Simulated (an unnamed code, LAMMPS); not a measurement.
**Ionic liquid ethylammonium Br- at 410 K (144 atoms): cheaper and dearer calculations compared**

Aim: see how far forces, energy, pressure and gap of ionic liquid ethylammonium Br- at 410 K (144 atoms) move when the settings change, and what each change costs. A setting counts as converged where the r.m.s. difference of forces stays under 1 % of the r.m.s. force.

Main program and level: unnamed code; Kohn-Sham DFT, PBE+D3(BJ), PAW (set soft_2), plane waves.

Most raw output is cut from this account.

### Step 1. Starting point

The cell holds 144 atoms: 24 C, 12 N, 96 H and 12 Br. Its edges and angles: a = 11.655 Å, b = 11.655 Å, c = 11.655 Å, α = 90.0°, β = 90.0°, γ = 90.0°. 12 ethylammonium, 12 Br- placed at random, at 1.59 g/cm³; overlaps pushed apart, then 10 ps at 700 K with Joung-Cheatham ions (J. Phys. Chem. B 112, 9020 (2008)); MMFF94 bonds, angles, torsions, charges and radii (Halgren, J. Comput. Chem. 17, 490 (1996)) in harmonic and 12-6 forms; charges of ions scaled by 0.8. Snapshot after 30 ps at 410 K and fixed volume.

Limits known from the start: The network of contacts between molecules at the start is that of the classical potential that made the cell, and needn't be the one that DFT or experiment would give. The density was typed from a rule of thumb and may lie off the real one at this temperature. Only the Γ point is sampled in the main run, in a cell whose shortest periodic width is 12 Å.

### Step 2. Making the structure

A classical potential makes the cell.

This step: classical MD, Joung-Cheatham ions (J. Phys. Chem. B 112, 9020 (2008)); MMFF94 bonds, angles, torsions, charges and radii (Halgren, J. Comput. Chem. 17, 490 (1996)) in harmonic and 12-6 forms; charges of ions scaled by 0.8 (LAMMPS 22 Jul 2025 - Update 4).

in.lmp

```
# ionic liquid ethylammonium Br-
units real
atom_style full
boundary p p p
bond_style harmonic
angle_style harmonic
dihedral_style opls
improper_style harmonic
special_bonds lj 0 0 0.5 coul 0 0 0.75
read_data data.lmp
neigh_modify delay 0 every 1 check yes one 4000
comm_modify cutoff 12.0
timestep 0.5
thermo_style custom step time temp pe press density
thermo_modify norm yes
# push overlapping molecules apart
pair_style soft 2.6
pair_coeff * * 0.0
variable a equal ramp(1,60)
fix ad all adapt 1 pair soft a * * v_a
velocity all create 700 387576 mom yes dist gaussian
fix lim all nve/limit 0.03
fix lan all langevin 700 700 50 387577 zero yes
thermo 1000
run 3000 post no
unfix ad
pair_style lj/cut/coul/long 9.0
pair_modify mix arithmetic tail yes
pair_coeff 1 1 0.0678 3.3680   # C
pair_coeff 2 2 0.0721 3.3270   # N
pair_coeff 3 3 0.0216 2.5400   # H
pair_coeff 4 4 0.0100 1.2000   # H
pair_coeff 5 5 0.0270 4.9017   # Br
kspace_style pppm 1.0e-4
# [... 17 lines left out ...]
compute msd all msd com yes
thermo 7500
fix md all nvt temp 410 410 100
run 30000 post no
print "== T410: mean square displacement over the hold $(c_msd[4]:%.2f) A^2"
unfix md
uncompute msd
write_dump all custom T410.dump id type xs ys zs modify sort id
```

Run with:

```sh
> lmp -in in.lmp -log none -nocite
```

The input also reads data.lmp (atoms, bonds and types; not printed here).

### Step 3. Plane-wave single point

The first run fixes the reference, at a cutoff of 420 eV.

input.yaml

```yaml
crystal:
  lattice:
    - [11.65456, 0.0, 0.0]
    - [0.0, 11.65456, 0.0]
    - [0.0, 0.0, 11.65456]
  atoms:
    - { symbol: C, position: [0.08929, 0.00548, 0.25596] }
    - { symbol: C, position: [0.00997, 0.10311, 0.28554] }
    - { symbol: "N", position: [0.07979, 0.21281, 0.27252] }
    - { symbol: H, position: [0.04193, 0.92887, 0.22928] }
    - { symbol: H, position: [0.13962, 0.99151, 0.33231] }
    - { symbol: H, position: [0.14317, 0.02831, 0.18357] }
    - { symbol: H, position: [0.98014, 0.09788, 0.37674] }
    - { symbol: H, position: [0.93542, 0.11047, 0.22543] }
    - { symbol: H, position: [0.02481, 0.27914, 0.30112] }
    - { symbol: H, position: [0.16296, 0.20668, 0.30409] }
    - { symbol: H, position: [0.10364, 0.22218, 0.18606] }
    - { symbol: C, position: [0.61305, 0.44625, 0.79726] }
    - { symbol: C, position: [0.58657, 0.57174, 0.80731] }
    - { symbol: "N", position: [0.46159, 0.58328, 0.82985] }
    - { symbol: H, position: [0.63057, 0.41368, 0.87953] }
    - { symbol: H, position: [0.68487, 0.44709, 0.72908] }
    - { symbol: H, position: [0.54399, 0.40086, 0.75725] }
    - { symbol: H, position: [0.60599, 0.61598, 0.73095] }
    - { symbol: H, position: [0.62655, 0.60842, 0.8841] }
    - { symbol: H, position: [0.44618, 0.66544, 0.84155] }
    - { symbol: H, position: [0.40779, 0.54774, 0.77199] }
    - { symbol: H, position: [0.45223, 0.54589, 0.9065] }
    - { symbol: C, position: [0.84668, 0.35697, 0.15932] }
    - { symbol: C, position: [0.84728, 0.43042, 0.05843] }
    - { symbol: "N", position: [0.95434, 0.4332, 0.00113] }
    - { symbol: H, position: [0.77307, 0.37881, 0.21633] }
    - { symbol: H, position: [0.93336, 0.35709, 0.20435] }
    - { symbol: H, position: [0.8301, 0.26116, 0.14362] }
    - { symbol: H, position: [0.83628, 0.51544, 0.08911] }
    - { symbol: H, position: [0.78166, 0.41331, 0.00059] }
    - { symbol: H, position: [0.97275, 0.35787, 0.95979] }
    - { symbol: H, position: [0.95984, 0.49804, 0.93764] }
    [... 106 atom lines left out ...]
    - { symbol: Br, position: [0.703, 0.98241, 0.29727] }
    - { symbol: Br, position: [0.35608, 0.72073, 0.61054] }
    - { symbol: Br, position: [0.86629, 0.29376, 0.47543] }
    - { symbol: Br, position: [0.51578, 0.84883, 0.95806] }
    - { symbol: Br, position: [0.23224, 0.44636, 0.8636] }
    - { symbol: Br, position: [0.79978, 0.18483, 0.80656] }
kpoints:
  mp_grid: { grid: [1, 1, 1] }
hamiltonian:
  xc: pbe
  dispersion: d3bj
scf:
  occupations: { method: fixed }
output:
  forces: true
  stress: true
  populations: true
  dos:
    method: { smearing: { sigma: 0.1 } }
    de: 0.1
    projected: { site_lists: { Br: [Br], C: [C], H: [H], "N": ["N"] } }
  eigenvalues: true
  write_density: true
  write_potential: true
  volumetric_format: npy
  elf: true
```

Run with:

```sh
> dft run input.yaml --threads 4 --pin off --max-ram 15872MiB --backend cpu --events-out ev --progress --plain --runs-dir out
```

Elapsed: 19 s, on 4 threads of Arm Neoverse V1, shared host; peak memory 1.7 GiB.

The run gave:

- free energy: -45596.9326 eV
- free energy per atom: -316.6454 eV/atom
- SCF cycles: 9
- pressure: 2.092 GPa
- r.m.s. force component: 1.084 eV/Å
- longest force: 5.678 eV/Å
- Fermi energy: 0.119 eV
- gap (highest filled to lowest empty level): 3.614 eV
- spilling of the projection: 0.01217

The r.m.s. force component of 1.1 eV/Å and the pressure of 2.1 GPa set the scale for the differences below.

### Step 4. Support functions low

The cell is solved in localised support functions.

This step: Kohn-Sham DFT, PBE+D3(BJ), PAW (set soft_2), localised support functions (low) (unnamed code).

input.yaml, the sections that differ from step 3:

```yaml
scf:
  occupations: { method: fixed }
  eigensolver: { kind: { support_functions: { accuracy: low } } }
  max_iter: 150
output:
  forces: true
  stress: true
  populations: true
  dos:
    method: { smearing: { sigma: 0.08 } }
    de: 0.1
    projected: { site_lists: { Br: [Br], C: [C], H: [H], "N": ["N"] } }
  eigenvalues: true
# crystal, kpoints, hamiltonian: as in step 3
```

The job ended after 78 s (4 threads; peak memory 2.1 GiB; 5 min of CPU time).

The program notes that the band table was not solved further than the SCF left it and it switched symmetry off.

Keys that differ from the reference: support_functions.accuracy = "low" and scf.max_iter = 150.

Forces differ from the reference by 7.0 meV/Å r.m.s., 0.64 % of their size, within a tolerance of 1 %; the energy by -3.3 meV/atom and the pressure by -0.030 GPa. It took 78 s and 11 cycles; the reference's time can't be set against it, since the two runs asked for unlike analyses.

### Step 5. JTH PAW set (1320 eV)

The potentials are swapped, which tests an error that a higher cutoff doesn't remove. Both sets freeze the same number of core electrons. Besides, the cutoff goes from 420 to 1320 eV.

This step: Kohn-Sham DFT, PBE+D3(BJ), PAW (jth set), plane waves (unnamed code).

input.yaml, the sections that differ from step 4:

```yaml
hamiltonian:
  xc: pbe
  dispersion: d3bj
  pseudopotentials: { kind: paw, source: jth }
scf:
  occupations: { method: fixed }
output:
  forces: true
  stress: true
  populations: intrinsic
  dos:
    method: { smearing: { sigma: 0.1 } }
    de: 0.1
    projected: { site_lists: { Br: [Br], C: [C], H: [H], "N": ["N"] } }
  eigenvalues: true
# crystal, kpoints: as in step 4
```

Wall time 2.8 min (4 threads); peak memory 13 GiB; 11 min of CPU time.

Notices of the run: radial quadrature taken.

Keys that differ from the reference: hamiltonian.pseudopotentials.kind = "paw" and hamiltonian.pseudopotentials.source = "jth".

Forces differ from the reference by 8.9 meV/Å r.m.s., 0.82 % of their size; the pressure by -0.025 GPa. It took 2.8 min and 11 cycles; the reference's time can't be set against it, since the two runs asked for unlike analyses.

### Step 6. Cutoff 600 eV

A higher cutoff tests whether the basis of the reference is converged. It goes from 420 to 600 eV.

This step: Kohn-Sham DFT, PBE+D3(BJ), PAW (set soft_2), plane waves (unnamed code).

input.yaml, the sections that differ from step 5:

```yaml
hamiltonian:
  xc: pbe
  dispersion: d3bj
output:
  forces: true
  stress: true
  populations: true
  dos:
    method: { smearing: { sigma: 0.08 } }
    de: 0.1
    projected: { site_lists: { Br: [Br], C: [C], H: [H], "N": ["N"] } }
  eigenvalues: true
basis:
  ecutwfc: "600 eV"
# crystal, kpoints, scf: as in step 5
```

It took 29 s on 4 threads; peak memory 2.7 GiB.

Forces differ from the reference by 5.6 meV/Å r.m.s., 0.51 % of their size, within a tolerance of 1 %; the energy by -2.7 meV/atom and the pressure by -0.031 GPa. It took 29 s and 9 cycles; the reference's time can't be set against it, since the two runs asked for unlike analyses.

### Step 7. K-mesh 2×2×2

Large cells are often run on few k-points; this run checks whether the reference had enough.

input.yaml, the sections that differ from step 6:

```yaml
kpoints:
  mp_grid: { grid: [2, 2, 2] }
output:
  forces: true
  stress: true
  populations: intrinsic
  dos:
    method: { smearing: { sigma: 0.1 } }
    de: 0.1
    projected: { site_lists: { Br: [Br], C: [C], H: [H], "N": ["N"] } }
  eigenvalues: true
# crystal, hamiltonian, scf: as in step 6
# basis: removed
```

It took 2.7 min on 4 threads; peak memory 9.5 GiB; 11 min of CPU time.

Forces differ from the reference by 3.1 meV/Å r.m.s., 0.29 % of their size, well within a tolerance of 1 %; the energy by +0.052 meV/atom and the gap by -0.0052 eV. It took 2.7 min and 9 cycles; the reference's time can't be set against it, since the two runs asked for unlike analyses.

### Step 8. Dispersion D4

One dispersion term is swapped for another; the reference holds D3(BJ). Such a term doesn't depend on the density, so the levels stay.

This step: Kohn-Sham DFT, PBE+D4, PAW (set soft_2), plane waves (unnamed code).

input.yaml, the sections that differ from step 7:

```yaml
kpoints:
  mp_grid: { grid: [1, 1, 1] }
hamiltonian:
  xc: pbe
  dispersion: d4
output:
  forces: true
  stress: true
  populations: true
  dos:
    method: { smearing: { sigma: 0.08 } }
    de: 0.1
    projected: { site_lists: { Br: [Br], C: [C], H: [H], "N": ["N"] } }
  eigenvalues: true
# crystal, scf: as in step 7
```

Run time: 21 s. Hardware: 4 threads; peak memory 1.7 GiB.

Forces differ from the reference by 6.3 meV/Å r.m.s., 0.58 % of their size; the pressure by +0.13 GPa.

### Step 9. Support functions high

With localised support functions most steps grow linearly with size, though the diagonalisation grows faster unless the density matrix is cut; this run measures error and cost at this size.

This step: Kohn-Sham DFT, PBE+D3(BJ), PAW (set soft_2), localised support functions (high) (unnamed code).

input.yaml, the sections that differ from step 8:

```yaml
hamiltonian:
  xc: pbe
  dispersion: d3bj
scf:
  occupations: { method: fixed }
  eigensolver: { kind: { support_functions: { accuracy: high } } }
  max_iter: 150
output:
  forces: true
  stress: true
  populations: true
  dos:
    method: { smearing: { sigma: 0.1 } }
    de: 0.1
    projected: { site_lists: { Br: [Br], C: [C], H: [H], "N": ["N"] } }
  eigenvalues: true
# crystal, kpoints: as in step 8
```

Wall time 3.8 min (4 threads); peak memory 4.5 GiB.

Keys that differ from the reference: support_functions.accuracy = "high" and scf.max_iter = 150.

Forces differ from the reference by 6.6 meV/Å r.m.s., 0.60 % of their size, within a tolerance of 1 %; the energy by -3.4 meV/atom and the pressure by -0.039 GPa. It took 3.8 min and 17 cycles; the reference's time can't be set against it, since the two runs asked for unlike analyses.

### Step 10. Functional r2SCAN+D3(BJ) (500 eV)

The meta-GGA r2SCAN uses the kinetic energy density as well as the density and its gradient. Besides, the parameters of the dispersion term change with the functional and the cutoff goes from 420 to 500 eV.

This step: Kohn-Sham DFT, r2SCAN+D3(BJ), PAW (set soft_2), plane waves (unnamed code).

input.yaml, the sections that differ from step 9:

```yaml
hamiltonian:
  xc: r2scan
  dispersion: d3bj
scf:
  occupations: { method: fixed }
output:
  forces: true
  stress: true
  populations: intrinsic
  dos:
    method: { smearing: { sigma: 0.08 } }
    de: 0.1
    projected: { site_lists: { Br: [Br], C: [C], H: [H], "N": ["N"] } }
  eigenvalues: true
# crystal, kpoints: as in step 9
```

The job ended after 56 s (4 threads; peak memory 4.1 GiB).

Notices of the run: dispersion damping borrowed.

Forces differ from the reference by 154 meV/Å r.m.s., 14 % of their size; the pressure by -1.2 GPa and the gap by +0.49 eV. It took 56 s and 9 cycles; the reference's time can't be set against it, since the two runs asked for unlike analyses.

### Step 11. Functional HSE06+D3(BJ)

HSE06 mixes in a quarter of exact exchange at short range, which counters self-interaction, at a higher cost. Besides, the parameters of the dispersion term change with the functional.

This step: Kohn-Sham DFT, HSE06+D3(BJ), PAW (set soft_2), plane waves (unnamed code).

input.yaml, the sections that differ from step 10:

```yaml
hamiltonian:
  xc: hse06
  dispersion: d3bj
output:
  forces: true
  stress: true
  populations: true
  dos:
    method: { smearing: { sigma: 0.1 } }
    de: 0.1
    projected: { site_lists: { Br: [Br], C: [C], H: [H], "N": ["N"] } }
  eigenvalues: true
# crystal, kpoints, scf: as in step 10
```

Run time: 4 min. Hardware: 4 threads; peak memory 4 GiB.

The program notes that the exchange threshold is loose for the stress and the SCF threshold is loose for the stress.

Forces differ from the reference by 164 meV/Å r.m.s., 15 % of their size; the pressure by -1.5 GPa and the gap by +1.2 eV. It took 4 min and 14 cycles; the reference's time can't be set against it, since the two runs asked for unlike analyses.

Numbers from this run:

* free energy: -45623.2709 eV
* free energy per atom: -316.8283 eV/atom
* SCF cycles: 14
* pressure: 0.5938 GPa
* r.m.s. force component: 1.097 eV/Å
* longest force: 5.975 eV/Å
* Fermi energy: -0.676 eV
* gap (highest filled to lowest empty level): 4.789 eV
* spilling of the projection: 0.01255

Length of the force by element:

```csv
element,coordination,atoms,mean length of the force (eV/Å),spread,least,most
Br,all,12,0.206,0.100,0.0872,0.451
C,all,24,2.52,1.18,0.490,4.92
H,all,96,1.34,0.681,0.154,3.42
N,all,12,2.75,1.45,0.744,5.97
```

Löwdin charges by element (they lack the spilled electrons, 0.029 e an atom on average):

```csv
element,coordination,atoms,mean charge (e),spread,least,most
Br,all,12,-0.737,0.0219,-0.770,-0.700
C,all,24,-0.297,0.160,-0.493,-0.101
H,all,96,0.253,0.0741,0.144,0.373
N,all,12,-0.341,0.0126,-0.361,-0.319
```

States in the cell by windows of 1 eV, zero at the Fermi level; the larger projections on atomic orbitals stand beside the total:

```csv
from (eV),to (eV),total,C p,H s,Br p,N p,Br s
-14,-13,20.8,0.1,0.7,0.0,0.2,19.5
-13,-12,13.3,2.0,3.7,0.0,2.7,0.5
-12,-11,10.9,1.7,3.2,0.0,2.2,0.2
-11,-10,17.8,2.3,4.4,0.0,10.2,0.2
-10,-9,26.1,3.6,6.5,0.1,14.6,0.2
-9,-8,9.7,2.9,2.2,0.0,4.0,0.1
-8,-7,17.4,7.3,3.7,0.0,5.4,0.0
-7,-6,22.2,11.7,7.1,0.1,2.9,0.0
-6,-5,15.9,9.6,4.7,0.1,1.1,0.0
-5,-4,39.1,23.1,13.0,0.3,2.0,0.0
-4,-3,19.2,10.1,8.2,0.2,0.5,0.0
-3,-2,0.6,0.3,0.3,0.0,0.0,0.0
-2,-1,18.4,0.2,0.4,17.3,0.3,0.0
-1,0,52.1,0.5,0.7,49.7,0.6,0.0
0,1,1.4,0.0,0.0,1.4,0.0,0.0
1,4,0.0,0.0,0.0,0.0,0.0,0.0
4,5,2.0,0.1,1.0,0.0,0.0,0.0
```

With fixed occupations the program's Fermi level is the highest filled level; weight inside the gap is the broadening of levels at its edges.

Between -23 and -14 eV lie 51 more states.

The levels nearest the highest filled one (over half full), pooled over k-points and spins:

```csv
level less the highest filled one (eV),occupation
-0.340,2
-0.293,2
-0.269,2
-0.231,2
-0.194,2
0,2
4.79,0
5.63,0
5.72,0
5.77,0
5.96,0
6.00,0
```

### Step 12. Other settings

LDA has no gradient correction and tends to overbind. Changed here: accuracy = "high", hamiltonian.xc = "lda" and scf.initial_density.chi_scale = 0.1.

This step: Kohn-Sham DFT, LDA+D3(BJ), PAW (set soft_2), plane waves (unnamed code).

input.yaml: that of step 11 with these lines changed.

```diff
@@ -10,3 +10,3 @@
 hamiltonian:
-  xc: hse06
+  xc: lda
   dispersion: d3bj
@@ -14,2 +14,3 @@
   occupations: { method: fixed }
+  initial_density: { chi_scale: 0.1 }
 output:
@@ -23 +24,2 @@
   eigenvalues: true
+accuracy: high
```

Elapsed: 22 s, on 4 threads; peak memory 1.7 GiB.

Forces differ from the reference by 242 meV/Å r.m.s., 22 % of their size; the pressure by -1.8 GPa and the gap by -0.23 eV.

### Step 13. Cost against change

Differences are against the plane-wave reference (Kohn-Sham DFT, PBE+D3(BJ), PAW (set soft_2), plane waves), whose r.m.s. force component is 1.08 eV/Å. Energies are set beside the reference only for runs with its functional, potentials and electron count. The program adds a Pulay correction for the finite basis to its stress, so pressure follows the cutoff otherwise than in a code without one. Times are for 4 threads of Arm Neoverse V1, shared host. The reference's time includes ELF and grids, which some other runs skip.

```csv
run,"Δ force, r.m.s. (meV/Å)",share of r.m.s. force (%),Δ energy (meV/atom),Δ pressure (GPa),Δ gap (eV),cycles,time,host memory (GiB)
reference,-,-,-,-,-,9,19 s,1.7
support functions low,6.98,0.644,-3.33,-0.0303,-5.0e-4,11,78 s,2.1
JTH PAW set (1320 eV),8.90,0.821,-,-0.0253,0.0013,11,2.8 min,13
cutoff 600 eV,5.56,0.512,-2.74,-0.0307,-2.0e-4,9,29 s,2.7
k-mesh 2×2×2,3.12,0.287,0.0524,-8.0e-4,-0.0052,9,2.7 min,9.5
dispersion D4,6.30,0.581,-,0.126,0,9,21 s,1.7
support functions high,6.56,0.605,-3.37,-0.039,-4.0e-4,17,3.8 min,4.5
functional r2SCAN+D3(BJ) (500 eV),154,14.2,-,-1.23,0.488,9,56 s,4.1
functional HSE06+D3(BJ),164,15.2,-,-1.50,1.17,14,4 min,4.0
"accuracy = "high", hamiltonian.xc = "lda" and scf.initial_density.chi_scale = 0.1",242,22.4,-,-1.79,-0.232,12,22 s,1.7
```

[end of part 1 of 2]

[Logs are printed without paths, hosts, clocks, repeated set-up lines and the standing remarks that a program may print on its own settings, such as how far it seeks lower states.]

[Hosts, paths, dates, database ids (printed as entryN), source tags and the programs' standing remarks are cut or masked in the printed files.]

[The MMFF94 radii named for the starting cell were scaled by 0.96; in molecules described by MMFF94, hydrogen bound to N, O or S took a small fixed 12-6 site in their place.]
